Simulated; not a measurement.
# Charge state −1 of V_Zn in ZnSe (F-43m), part 2 of 3

Aim: the structure, spin and electronic states of V_Zn in ZnSe (F-43m) with charge −1. The model is a cell of 54 host atoms with 1 Zn taken out.

Plane-wave PAW DFT, r2SCAN and PBEsol; relaxation and single points of a defect supercell at fixed charge in a uniform background.

So far. Step 2 (Relaxation, r2SCAN): After 100 cycles the residual stands at 0.0078, against 0.32 at cycle 51 and a least value of 2.9e-4. The cap of 100 cycles in the input ended the loop.

## Step 3: Relaxation

Level of this step: plane-wave PAW DFT, r2SCAN; relaxation of all atoms of a defect supercell at fixed charge in a uniform background; PAW set soft_1.

Each atom starts 0.05 Å or so off its site in a random direction: a symmetric start keeps its symmetry, and would miss off-centre moves and Jahn–Teller distortions. Forces are taken at one point at (¼, ¼, ¼). The cell holds 1 electron more than the neutral one, with a uniform background that keeps it neutral on the whole. The electron count is odd, so at least one spin is unpaired; this run locks the moment at 1 μB.

The mend: a small smearing, so that levels that cross can share an electron.

qm1_M1.relax_smeared/input.yaml reads:

```yaml
crystal:
  lattice:
    - [0.0, 8.4973275, 8.4973275]
    - [8.4973275, 0.0, 8.4973275]
    - [8.4973275, 8.4973275, 0.0]
  atoms:
    - { symbol: Zn, position: [0.0, 0.0, 0.0] }
    - { symbol: Se, position: [0.08333333, 0.08333333, 0.08333333] }
    - { symbol: Zn, position: [0.0, 0.0, 0.33333333] }
    - { symbol: Se, position: [0.08333333, 0.08333333, 0.41666667] }
    - { symbol: Zn, position: [0.0, 0.0, 0.66666667] }
    - { symbol: Se, position: [0.08333333, 0.08333333, 0.75] }
    - { symbol: Zn, position: [0.0, 0.33333333, 0.0] }
    - { symbol: Se, position: [0.08333333, 0.41666667, 0.08333333] }
    - { symbol: Zn, position: [0.0, 0.33333333, 0.33333333] }
    - { symbol: Se, position: [0.08333333, 0.41666667, 0.41666667] }
    - { symbol: Zn, position: [0.0, 0.33333333, 0.66666667] }
    - { symbol: Se, position: [0.08333333, 0.41666667, 0.75] }
    - { symbol: Zn, position: [0.0, 0.66666667, 0.0] }
    - { symbol: Se, position: [0.08333333, 0.75, 0.08333333] }
    - { symbol: Zn, position: [0.0, 0.66666667, 0.33333333] }
    - { symbol: Se, position: [0.08333333, 0.75, 0.41666667] }
    - { symbol: Zn, position: [0.0, 0.66666667, 0.66666667] }
    - { symbol: Se, position: [0.08333333, 0.75, 0.75] }
    - { symbol: Zn, position: [0.33333333, 0.0, 0.0] }
    - { symbol: Se, position: [0.41666667, 0.08333333, 0.08333333] }
    - { symbol: Zn, position: [0.33333333, 0.0, 0.33333333] }
    - { symbol: Se, position: [0.41666667, 0.08333333, 0.41666667] }
    - { symbol: Zn, position: [0.33333333, 0.0, 0.66666667] }
    - { symbol: Se, position: [0.41666667, 0.08333333, 0.75] }
    - { symbol: Zn, position: [0.33333333, 0.33333333, 0.0] }
    - { symbol: Se, position: [0.41666667, 0.41666667, 0.08333333] }
    - { symbol: Zn, position: [0.33333333, 0.33333333, 0.33333333] }
    - { symbol: Se, position: [0.41666667, 0.41666667, 0.41666667] }
    - { symbol: Zn, position: [0.33333333, 0.33333333, 0.66666667] }
    - { symbol: Se, position: [0.41666667, 0.41666667, 0.75] }
    - { symbol: Zn, position: [0.33333333, 0.66666667, 0.0] }
    - { symbol: Se, position: [0.41666667, 0.75, 0.08333333] }
    - { symbol: Zn, position: [0.33333333, 0.66666667, 0.33333333] }
    - { symbol: Se, position: [0.41666667, 0.75, 0.41666667] }
    - { symbol: Se, position: [0.41666667, 0.75, 0.75] }
    - { symbol: Zn, position: [0.66666667, 0.0, 0.0] }
    - { symbol: Se, position: [0.75, 0.08333333, 0.08333333] }
    - { symbol: Zn, position: [0.66666667, 0.0, 0.33333333] }
    - { symbol: Se, position: [0.75, 0.08333333, 0.41666667] }
    - { symbol: Zn, position: [0.66666667, 0.0, 0.66666667] }
    - { symbol: Se, position: [0.75, 0.08333333, 0.75] }
    - { symbol: Zn, position: [0.66666667, 0.33333333, 0.0] }
    - { symbol: Se, position: [0.75, 0.41666667, 0.08333333] }
    - { symbol: Zn, position: [0.66666667, 0.33333333, 0.33333333] }
    - { symbol: Se, position: [0.75, 0.41666667, 0.41666667] }
    - { symbol: Zn, position: [0.66666667, 0.33333333, 0.66666667] }
    - { symbol: Se, position: [0.75, 0.41666667, 0.75] }
    - { symbol: Zn, position: [0.66666667, 0.66666667, 0.0] }
    - { symbol: Se, position: [0.75, 0.75, 0.08333333] }
    - { symbol: Zn, position: [0.66666667, 0.66666667, 0.33333333] }
    - { symbol: Se, position: [0.75, 0.75, 0.41666667] }
    - { symbol: Zn, position: [0.66666667, 0.66666667, 0.66666667] }
    - { symbol: Se, position: [0.75, 0.75, 0.75] }
  host:
    repeats: [3, 3, 3]
    atoms:
      - { symbol: Zn, position: [0.0, 0.0, 0.0] }
      - { symbol: Se, position: [0.25, 0.25, 0.25] }
total_charge: -1
basis:
  ecutwfc: 500
  xc_grid: 2
hamiltonian:
  xc: r2scan
  pseudopotentials: { kind: paw, paw: { folder: soft_1 } }
kpoints:
  mp_grid: { grid: [1, 1, 1], shift: [0.25, 0.25, 0.25] }
magnetization:
  spin_polarized: true
  initial_magnetization: 1
  spin_locking: { lock_magnetization: hard }
scf:
  occupations: { method: fermi_dirac, width: 0.01 }
  max_iter: 100
output:
  forces: true
  charged_corrections:
    epsilon: 7.48
    static_epsilon: 10.54
    defect_position: [0.333333, 0.666667, 0.666667]
relax:
  f_tol: 0.02
  max_steps: 80
  random_displacement: { amplitude: 0.05, seed: 4558 }
checkpoint:
  write: "../qm1_M1.relax_smeared.run"
  compress: false
  write_wavefunctions: true
  write_every: 100000
```

On the command line:

```sh
> dft run input.yaml --threads 6 --pin off --max-ram 37683MiB --backend cuda --events-out ev --progress --plain --runs-dir out
```

Numbers of over 12 decimals in the logs are rounded to 6 here.

Log:

```text
[...]
GPU FFT provider: cuFFT
GPU libraries: cuBLAS 13.8.2, cuFFT 12.4.0, cuSOLVER 12.3.4
Crystal: 53 atoms, lattice volume = 1227.092 Å³
Basis set: ecut = 500 eV, 30923 PW (Γ), exchange–correlation on 180×180×180 points (8 copies of the dense FFT grid, shifted against one another)
Bands: 448, of which v1, the nominal top of the filled ones, is band 373 counted from 1 (372 counted from 0)
Symmetry: 1 space group operations
k-points: 1
[...]
Starting moments: Σ|m| = 1 μB on 53 of 53 sites
[...]
GPU buffer pool allocated for 729000 grid points (all kernels)
[...]
SCF iter   1: F=—  HF=-234417.324895 eV  |F-HF|=—  |Δ(HF+E_count)|=         —  Δρ=3.47e-2 (↑3.36e-2 ↓3.47e-2)  dr2=3.23e1  dr2_τ=4.29e-2  dr2_m=7.16e-2  M=1.000 μB ∫|m|=1.022 μB  β_m=1.20  ethr=3.10e-3  ⟨swp⟩=5.0  Hψ=3292  notcnv=0  defer=98
[...]
SCF iter  21: F=-234409.850751 eV  HF=-234409.850751 eV  |F-HF|=4.13e-7  |Δ(HF+E_count)|=   5.22e-7  Δρ=4.91e-6 (↑3.14e-6 ↓4.91e-6)  dr2=8.42e-7  dr2_τ=2.10e-9  dr2_m=4.53e-8  M=1.000 μB ∫|m|=1.134 μB  ethr=4.43e-10  ⟨swp⟩=3.0  Hψ=2150  notcnv=0
SCF 1 converged in 21 iterations: F = -234409.850751 eV  dr2 = 8.42e-7
[...]
relax step   1: F+E_penalty+E_count = -234409.85075054 eV  Δ(F+E_penalty+E_count) = +0.000e0 eV  max|allowed force component| = 7.722e-1 eV/Å  Δτ_max = 0.0000 Å  (21 SCF iters, dr2 threshold 1.00e-5 eV, accepted)
[... the SCF cycles and remarks between the steps are left out from here to the last step ...]
relax step   2: F+E_penalty+E_count = -234410.38389885 eV  Δ(F+E_penalty+E_count) = -5.331e-1 eV  max|allowed force component| = 2.205e-1 eV/Å  Δτ_max = 0.1985 Å  (15 SCF iters, dr2 threshold 3.73e-5 eV, accepted)
relax step   3: F+E_penalty+E_count = -234410.38736898 eV  Δ(F+E_penalty+E_count) = -3.470e-3 eV  max|allowed force component| = 3.021e-1 eV/Å  Δτ_max = 0.2000 Å  (19 SCF iters, dr2 threshold 3.04e-6 eV, accepted)
relax step   4: F+E_penalty+E_count = -234410.46013487 eV  Δ(F+E_penalty+E_count) = -7.277e-2 eV  max|allowed force component| = 4.376e-2 eV/Å  Δτ_max = 0.1640 Å  (18 SCF iters, dr2 threshold 7.44e-6 eV, accepted)
relax step   5: F+E_penalty+E_count = -234410.46317736 eV  Δ(F+E_penalty+E_count) = -3.042e-3 eV  max|allowed force component| = 2.232e-2 eV/Å  Δτ_max = 0.0141 Å  (27 SCF iters, accepted)
SCF iter   1: F=—  HF=-234410.452115 eV  |F-HF|=—  |Δ(HF+E_count)|=         —  Δρ=4.73e-4 (↑3.92e-4 ↓4.73e-4)  dr2=7.14e-3  dr2_τ=2.41e-3  dr2_m=2.74e-4  M=1.000 μB ∫|m|=1.128 μB  β_m=1.20  ethr=6.07e-6  ⟨swp⟩=6.0  Hψ=2342  notcnv=0  defer=134
[...]
SCF iter  33: F=-234410.463596 eV  HF=-234410.463596 eV  |F-HF|=1.02e-9  |Δ(HF+E_count)|=  6.69e-10  Δρ=1.77e-7 (↑1.41e-7 ↓1.77e-7)  dr2=1.82e-9  dr2_τ=2.28e-12  dr2_m=3.63e-11  M=1.000 μB ∫|m|=1.128 μB  ethr=1.69e-12  ⟨swp⟩=3.0  Hψ=1918  notcnv=0
at 2 of the mixer's solves, the last at iteration 6, it left a direction of its history that read negative out of its fit and stepped the other way along it
SCF 6 converged in 33 iterations: F = -234410.463596 eV  dr2 = 1.82e-9
relax step   6: F+E_penalty+E_count = -234410.46359626 eV  Δ(F+E_penalty+E_count) = -4.189e-4 eV  max|allowed force component| = 1.171e-2 eV/Å  Δτ_max = 0.0121 Å  (33 SCF iters, accepted)
NSCF: frozen V_eff on 1 k-points
the band table was solved once a step of the walk had ended and its energy, with any forces and stress, was formed, with the checks that follow a solve (3866 applications of the Hamiltonian). They found nothing against the state; [...]
iter 1 solved again at ethr=1.00e-12 eV; its pass at ethr=3.10e-3 eV (dr2=1.99e-9 eV) is discarded
[...]
SCF iter   2: F=-234410.463596 eV  HF=-234410.463596 eV  |F-HF|=2.62e-9  |Δ(HF+E_count)|=  1.75e-10  Δρ=2.70e-7 (↑1.18e-7 ↓2.70e-7)  dr2=3.98e-9  dr2_τ=4.64e-12  dr2_m=1.12e-10  M=1.000 μB ∫|m|=1.128 μB  ethr=1.00e-12  ⟨swp⟩=2.0  Hψ=1418  notcnv=0
SCF 7 converged in 2 iterations: F = -234410.463596 eV  dr2 = 3.98e-9
[...]
SCF converged after 2 iterations
Stability not checked: this state was not tested for a lower state beside it, because the mixer in use, unlike msr1, does not test its closes by its own steps (another_mixer; see scf.mixing.algorithm and scf.lower_state_search)
Magnetization: 1.0000 μB (373.0000 up, 372.0000 down)
Absolute magnetization: 1.1150 μB (∫|ρ↑−ρ↓|, with the PAW one-centre terms)
[...]
Per-site moments (μB) at R_I (Å): [(0.000648668, 1.011620), (0.00483184, 1.012982), (0.000627395, 1.008483), [... 50 left out ...]
Free energy (F): -234410.463596 eV
[...]
Internal energy: -234410.449865 eV  (E = F + TS)
E sigma→0 (E₀):  -234410.456731 eV
Entropy (-TS):   -0.013731 eV (-0.259 meV/atom)
Fermi energy:    6.206992 (↑ 7.301445, ↓ 6.206992) eV
[...]
--- Forces (eV/Å), atoms counted from 1 ---
  atom   1  Zn    -0.00081999    -0.00144010    -0.00432711
  atom   2  Se    -0.00169000     0.00224290     0.00327537
  [... 14 atoms left out ...]
  atom  17  Zn    -0.00738842     0.00114496     0.00595974
  atom  18  Se     0.00334395     0.00042143    -0.00955764
  [... 10 atoms left out ...]
  atom  29  Zn    -0.00447452    -0.00315198     0.00031616
  atom  30  Se    -0.00035012    -0.00064039     0.00026762
  [... 2 atoms left out ...]
  atom  33  Zn     0.00292724     0.00294064    -0.00271829
  atom  34  Se    -0.00413801    -0.00331083     0.00388407
  atom  35  Se    -0.00765863    -0.00535517    -0.01070283
  [... 10 atoms left out ...]
  atom  46  Zn    -0.00305174     0.00521614     0.01095187
  [... 3 atoms left out ...]
  atom  50  Zn    -0.00399793     0.00422344     0.00208413
  [... 1 atom left out ...]
  atom  52  Zn     0.00545247     0.00425790     0.00094544
  [... 1 atom left out ...]
  max |Σ_I F_I| component: 2.77e-4 eV/Å
--- Charged-cell corrections in eV (Makov–Payne, q = -1.000 e, ε = 10.540) ---
  F (periodic)     = -234410.463596  (uncorrected; the corrections below are reported, never added to it)
  E_corr1          = +0.184287  (monopole, q²α_M/2εL)
  F Makov-Payne    = -234410.279309  (F + E_corr1; no measured alignment; for a localised charge, not one spread in a band: unchecked)
  no potential alignment in this run, which stands beside a crystal: run the host's input off dft write-host-input, and read the two finished runs by dft place-levels (neither reads a slab, a wire or a sheet, whose cell leaves a vacuum)
--- Band table (eV) ---
[...]
--- Relaxed structure (6 steps of the walk, 6 accepted, 0 SCFs on fresh bases) ---
  F+E_penalty+E_count = -234410.46359626 eV   max|allowed force component| = 1.171e-2 eV/Å
  atoms:
    - { symbol: Zn, position: [0.001192, -0.001114, -0.000455] }
    - { symbol: Se, position: [0.083244, 0.082868, 0.083786] }
    [... 14 atoms left out ...]
    - { symbol: Zn, position: [-5.9564778452647626e-5, 0.669947, 0.671038] }
    - { symbol: Se, position: [0.088391, 0.748072, 0.748644] }
    [... 10 atoms left out ...]
    - { symbol: Zn, position: [0.336726, 0.333426, 0.671106] }
    - { symbol: Se, position: [0.414173, 0.422682, 0.748334] }
    [... 2 atoms left out ...]
    - { symbol: Zn, position: [0.336601, 0.669829, 0.334306] }
    - { symbol: Se, position: [0.414459, 0.748141, 0.422405] }
    - { symbol: Se, position: [0.409237, 0.743013, 0.743358] }
    [... 10 atoms left out ...]
    - { symbol: Zn, position: [0.659090, 0.334819, 0.671089] }
    [... 3 atoms left out ...]
    - { symbol: Zn, position: [0.659791, 0.669503, 0.336364] }
    [... 1 atom left out ...]
    - { symbol: Zn, position: [0.653128, 0.671117, 0.672179] }
    [... 1 atom left out ...]
```

Run time: 30 s. Hardware: 1 × NVIDIA H100 80GB HBM3 with 6 threads of AMD EPYC 7R13 (Zen 3), shared host; peak memory 3.3 GiB.

Relaxation path:

| step | energy less that of the first step (eV) | largest force component (eV/Å) |
| --- | --- | --- |
| 1 | 0.0000 | 0.7722 |
| 2 | -0.5331 | 0.2205 |
| 3 | -0.5366 | 0.3021 |
| 4 | -0.6094 | 0.0438 |
| 5 | -0.6124 | 0.0223 |
| 6 | -0.6128 | 0.0117 |

The atoms that moved most (Å, from the sites as typed, ahead of the random displacement, the mean shift of all atoms taken out):

| atom | dx | dy | dz | length |
| --- | --- | --- | --- | --- |
| Se35 | -0.117 | -0.121 | -0.116 | 0.204 |
| Zn31 | -0.070 | -0.070 | 0.084 | 0.130 |
| Zn52 | 0.083 | -0.069 | -0.071 | 0.130 |
| Zn23 | -0.068 | 0.081 | -0.069 | 0.126 |
| Zn29 | 0.037 | 0.066 | 0.036 | 0.083 |
| Zn17 | 0.064 | 0.036 | 0.033 | 0.080 |
| Zn33 | 0.034 | 0.035 | 0.061 | 0.078 |
| Zn25 | -0.045 | -0.027 | 0.051 | 0.073 |

The largest force component ends at 0.0117 eV/Å, within the tolerance of 0.02 eV/Å. The energy fell by 0.61 eV, counted from the randomly displaced start.

The atoms nearest to the centre after the run:

| atom | distance (Å) |
| --- | --- |
| Se35 | 2.246 |
| Se30 | 2.394 |
| Se34 | 2.397 |
| Se18 | 2.403 |
| Zn52 | 3.904 |
| Zn23 | 3.906 |
| Zn31 | 3.909 |
| Zn50 | 3.946 |
| Zn21 | 3.951 |
| Zn46 | 3.952 |
| Zn33 | 3.956 |
| Zn25 | 3.956 |
| Zn5 | 3.956 |
| Zn13 | 3.958 |
| Zn29 | 3.958 |
| Zn17 | 3.961 |

[end of part 2 of 3]

[Logs are printed without paths, hosts, clocks, repeated set-up lines and the standing remarks that a program may print on its own settings, such as how far it seeks lower states.]

[Hosts, paths, dates, database ids (printed as entryN), source tags and the programs' standing remarks are cut or masked in the printed files.]

[A defect's name tells the site on which it was built; relaxed atoms can leave that site.]

[For some hosts the program warned that the k-mesh of the response run may be too coarse for force constants and the static dielectric constant; such warnings are not shown here.]
